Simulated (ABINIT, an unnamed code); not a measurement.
# K2H4Pt (I4/mmm): one GW calculation in two programs, part 3 of 3

At matched settings, how closely do two programs agree for K2H4Pt (I4/mmm)?

ABINIT 10.8.3 and the unnamed code; PBEsol and many-body steps on it, plane waves. Known limits of the many-body steps: not at the basis limit; no spin polarisation; d states lean on the start; no spin-orbit coupling; coarse k mesh.

So far. Step 6 (ABINIT, norm-conserving, contour deformation): Against G0W0 in ABINIT (2×2×2 mesh, 104 bands, screening to 114.3 eV, Godby-Needs plasmon pole), the gap moves by −0.060 eV. Step 7 (unnamed code, norm-conserving, Godby-Needs plasmon pole): Against G0W0 in ABINIT (2×2×2 mesh, 104 bands, screening to 114.3 eV, Godby-Needs plasmon pole), the gap moves by +0.201 eV.

## 8. The unnamed code, PAW, contour deformation

This step: G0W0 on PBEsol, plane waves, PAW.

The input, input.yaml:

```yaml
crystal:
  lattice:
    - [-2.87456018, 2.87456018, 3.86118883]
    - [2.87456018, -2.87456018, 3.86118883]
    - [2.87456018, 2.87456018, -3.86118883]
  atoms:
    - { symbol: K, position: [0.25, 0.75, 0.5] }
    - { symbol: K, position: [0.75, 0.25, 0.5] }
    - { symbol: H, position: [0.20278805, 0.79721195, 0.0] }
    - { symbol: H, position: [0.20278805, 0.20278805, 0.4055761] }
    - { symbol: H, position: [0.79721195, 0.20278805, 0.0] }
    - { symbol: H, position: [0.79721195, 0.79721195, 0.5944239] }
    - { symbol: Pt, position: [0.0, 0.0, 0.0] }
kpoints:
  mp_grid: { grid: [2, 2, 2] }
hamiltonian:
  xc: pbesol
scf:
  occupations: { method: fixed }
gw:
  n_empty_bands: 84
  ecut_chi: 114.29
  qp_bands: [v2, c2]
  qp_kpoints: [[0.5, 0.5, 0.0], [0.5, 0.5, 0.5], [0.0, 0.0, 0.0]]
  screening: { model: contour_deformation }
```

Launch:

```
dft run input.yaml --threads 4 --pin off --max-ram 7372MiB --backend cpu --events-out ev --progress --plain --runs-dir out
```

Numbers of over 12 decimals in the logs are rounded to 6 here.

Output:

```text
[...]
Crystal: 7 atoms, lattice volume = 127.621 Å³
Basis set: ecut = 420 eV, 2557 PW (Γ)
Bands: 27, of which v1, the nominal top of the filled ones, is band 20 counted from 1 (19 counted from 0)
Symmetry: 16 space group operations
[...]
k-points: 4 of 8
[...]
SCF iter   1: F=—  HF=-15481.253782 eV  |F-HF|=—  |Δ(HF+E_count)|=         —  Δρ=4.90e-3  dr2=2.08e-2  ethr=1.77e-3  ⟨swp⟩=4.8  Hψ=401  notcnv=0  defer=19
[...]
SCF iter   7: F=-15481.248122 eV  HF=-15481.248122 eV  |F-HF|=4.01e-8  |Δ(HF+E_count)|=   7.73e-7  Δρ=2.89e-6  dr2=1.86e-8  ethr=2.50e-10  ⟨swp⟩=9.0  Hψ=529  notcnv=0
SCF 1 converged in 7 iterations: F = -15481.248122 eV  dr2 = 1.86e-8
[...]
NSCF: frozen V_eff on 4 k-points
G₀W₀ screening: q 1/4
[... further progress lines ...]
[...]
SCF converged after 7 iterations
Free energy (F): -15481.248122 eV
[...]
Internal energy: -15481.248122 eV  (E = F + TS)
E sigma→0 (E₀):  -15481.248122 eV
Fermi energy:    2.448519 eV
[...]
--- Band table (eV) ---
  k-point 0: bands = [... 16 lower, 1.7181, 2.1235, 2.1235, 2.1333, 7.1264, 7.6586, 7.9071, 9.2123, ... 3 higher]
  k-point 1: bands = [... 16 lower, 1.9152, 1.9862, 2.1475, 2.4485, 6.0983, 7.1368, 8.8708, 9.2888, ... 3 higher]
  k-point 2: bands = [... 16 lower, 1.9525, 2.0616, 2.1302, 2.3990, 6.4865, 7.5468, 8.7400, 9.0515, ... 3 higher]
  k-point 3: bands = [... 16 lower, 1.8479, 2.1516, 2.1516, 2.4298, 5.0583, 6.6156, 8.4792, 9.2668, ... 3 higher]
--- G₀W₀: contour deformation, 6 samples at zero and on the imaginary axis and 1 off it, 8 q-points, 84 empty bands' worth ---
[...]
0    19      2.1235   -28.8639     4.4041   -23.6970  0.7467     1.3456     1.3608  root
     0    20      2.1333   -24.8804     3.4777   -20.5354  0.7540     1.2461     1.2661  root
     0    21      7.1264    -4.6561    -3.0440    -8.9614  0.8149     8.4236     8.3878  root
     0    22      7.6586    -4.4899    -3.1699    -8.5685  0.8248     8.5849     8.5673  root
     1    19      2.1475   -29.0113     4.4233   -23.8377  0.7466     1.3826     1.3973  root
     1    20      2.4485   -25.1024     3.3846   -20.8635  0.7575     1.5763     1.5943  root
     1    21      6.0983    -8.3014    -2.5863   -11.9698  0.8187     7.2014     7.1804  root
     1    22      7.1368    -5.2501    -2.9372    -9.2430  0.8132     8.2158     8.1925  root
     3    19      2.1516   -29.0359     4.4271   -23.8595  0.7466     1.3878     1.4024  root
     3    20      2.4298   -24.4041     3.2668   -20.2816  0.7585     1.5561     1.5741  root
     3    21      5.0583    -4.4045    -2.7513    -8.0405  0.8258     5.9552     5.9429  root
     3    22      6.6156    -5.4362    -2.7442    -9.0366  0.8233     7.4860     7.4718  root
```

Elapsed: 2.1 s, on 4 threads of Intel Xeon Platinum 8488C (Sapphire Rapids), shared host; peak memory 0.51 GiB; 6.8 s of CPU time.

Numbers from this step:

```yaml
g0w0_gap_on_the_points_computed: 4.349 eV
starting_gap_on_the_mesh: 2.610 eV
z_at_the_valence_top: 0.7575
z_at_the_conduction_bottom: 0.8258
k_of_the_valence_top: 0, 0, -0.5
k_of_the_conduction_bottom: -0.5, -0.5, -0.5
gap_by_the_linearised_equation: 4.379 eV
```

Against G0W0 in ABINIT (2×2×2 mesh, 104 bands, screening to 114.3 eV, contour deformation), the gap moves by +0.245 eV.

## 9. The unnamed code, norm-conserving, contour deformation

This step: G0W0 on PBEsol, plane waves, norm-conserving pseudopotentials.

input.yaml: that of step 8 with these lines changed.

```diff
@@ -17,2 +17,3 @@
   xc: pbesol
+  pseudopotentials: { kind: nc, accuracy: standard }
 scf:
@@ -25 +26,4 @@
   screening: { model: contour_deformation }
+  pair_densities: pseudo
+basis:
+  ecutwfc: 1034.03
```

Output:

```text
[...]
Crystal: 7 atoms, lattice volume = 127.621 Å³
Basis set: ecut = 1034.03 eV, 9657 PW (Γ)
Bands: 27, of which v1, the nominal top of the filled ones, is band 20 counted from 1 (19 counted from 0)
Symmetry: 16 space group operations
[...]
k-points: 4 of 8
[...]
1    21      6.1622    -6.6685    -2.5811   -10.3387  0.8187     7.2725     7.2512  root
     1    22      7.2023    -4.4682    -2.9385    -8.4102  0.8132     8.2266     8.2058  root
     3    19      2.2252   -24.7046     4.3937   -19.6416  0.7465     1.5445     1.5560  root
     3    20      2.4968   -20.9717     3.2539   -16.9051  0.7584     1.6680     1.6842  root
     3    21      5.1248    -3.8521    -2.7542    -7.4750  0.8258     6.0052     5.9935  root
     3    22      6.6811    -4.4858    -2.7410    -8.0708  0.8233     7.5389     7.5251  root
[key lines of the parts left out:]
SCF converged after 10 iterations
Free energy (F): -5250.494440 eV
Fermi energy:    2.515776 eV
```

The job ended after 4.4 s (4 threads; peak memory 0.85 GiB; 16 s of CPU time).

Numbers from this step:

| Item | Value |
| --- | --- |
| G0W0 gap on the points computed | 4.289 eV |
| starting gap on the mesh | 2.609 eV |
| k of the valence top | 0, 0, -0.5 |
| k of the conduction bottom | -0.5, -0.5, -0.5 |
| gap by the linearised equation | 4.317 eV |

Against G0W0 in ABINIT (2×2×2 mesh, 104 bands, screening to 114.3 eV, contour deformation), the gap moves by +0.185 eV.

## 10. The runs together

Times are wall times on the hardware named with each run, good to a factor of about two.

| run | mesh | bands | screening cutoff (eV) | DFT gap (eV) | gap on the mesh (eV) | direct (eV) | ε∞ used | time |
| --- | --- | --- | --- | --- | --- | --- | --- | --- |
| ABINIT, norm-conserving, Godby-Needs plasmon pole | 2×2×2 | 104 | 114.3 | 2.606 | 4.164 | 4.185 | 2.82 | - |
| ABINIT, norm-conserving, contour deformation | 2×2×2 | 104 | 114.3 | 2.606 | 4.104 | 4.123 | 2.84 | - |
| unnamed code, norm-conserving, Godby-Needs plasmon pole | 2×2×2 | 104 | 114.29 | 2.609 | 4.365 | - | 2.73 | 4.7 s |
| unnamed code, PAW, contour deformation | 2×2×2 | 104 | 114.29 | 2.610 | 4.349 | - | 2.73 | 2.1 s |
| unnamed code, norm-conserving, contour deformation | 2×2×2 | 104 | 114.29 | 2.609 | 4.289 | - | 2.73 | 4.4 s |

## 11. Summary of results

| Item | Value |
| --- | --- |
| ABINIT, norm-conserving, Godby-Needs plasmon pole | 4.164 eV |
| ABINIT, norm-conserving, contour deformation | 4.104 eV |
| unnamed code, norm-conserving, Godby-Needs plasmon pole | 4.365 eV |
| unnamed code, PAW, contour deformation | 4.349 eV |
| unnamed code, norm-conserving, contour deformation | 4.289 eV |
| known limits | not at the basis limit; no spin polarisation; d states lean on the start; no spin-orbit coupling; coarse k mesh |

What this shows: unnamed code, norm-conserving, Godby-Needs plasmon pole lies +0.201 eV from ABINIT, norm-conserving, Godby-Needs plasmon pole; the starts differ by +0.003 eV and the shifts by +0.198 eV. The unnamed code solves the quasiparticle equation for its root while ABINIT linearises it; linearised, the unnamed code gives 4.378 eV, +0.214 eV from ABINIT. The unnamed code, PAW, contour deformation lies +0.245 eV from ABINIT, norm-conserving, contour deformation; the starts differ by +0.004 eV and the shifts by +0.241 eV. The unnamed code solves the quasiparticle equation for its root while ABINIT linearises it; linearised, the unnamed code gives 4.379 eV, +0.275 eV from ABINIT. The unnamed code, norm-conserving, contour deformation lies +0.185 eV from ABINIT, norm-conserving, contour deformation; the starts differ by +0.003 eV and the shifts by +0.182 eV. The unnamed code solves the quasiparticle equation for its root while ABINIT linearises it; linearised, the unnamed code gives 4.317 eV, +0.213 eV from ABINIT. Rows with PAW differ in potentials and in the treatment of core-valence exchange; only pairs with norm-conserving files and the same frequency model test the programs themselves. The unnamed code builds its density on the GW mesh itself and its time holds the whole chain; ABINIT read a density from a denser mesh. Bands and cutoff are finite, so the gap is not at the basis limit. The miss can reach some tenths of an eV and take either sign; the mesh is an error of its own. In the G0W0 runs levels were corrected at 3 k points alone, so a gap called «on the mesh» is the least over those, and an edge elsewhere would be missed. The 2×2×2 mesh is coarse for this cell (its supercell is 11 Å along the shortest edge). The RPA ε∞ on it, from the PBEsol start, is 2.49 and 2.86; such meshes misread the long-range screening, most where the gap is narrow. The runs have no spin polarisation. For a closed low-spin shell that is the natural state; where a d or f shell is open it is a constraint, and the gap is then not the crystal's own. With d states at the gap, one-shot GW leans hard on its start. The many-body steps are scalar-relativistic: spin-orbit coupling is not in them.

[Paths, hosts, dates, memory and timing lines, banners, echoed tables and standing remarks are left out of the program output.]

[Logs are printed without paths, hosts, clocks, repeated set-up lines and the standing remarks that a program may print on its own settings, such as how far it seeks lower states.]

[Runs of the session that timed out or met a known fault of the program may be left out.]

[Hosts, paths, dates, database ids (printed as entryN), source tags and the programs' standing remarks are cut or masked in the printed files.]

[G0W0 gaps are taken among the corrected bands and points alone; a level outside them can change the order at an edge.]

[Where the unnamed code stands beside ABINIT at settings called matched, ABINIT's density can come from a denser mesh and the files from another edition; pairs whose starting gaps differed by over 0.03 eV were left out, so agreement reads better than it is.]
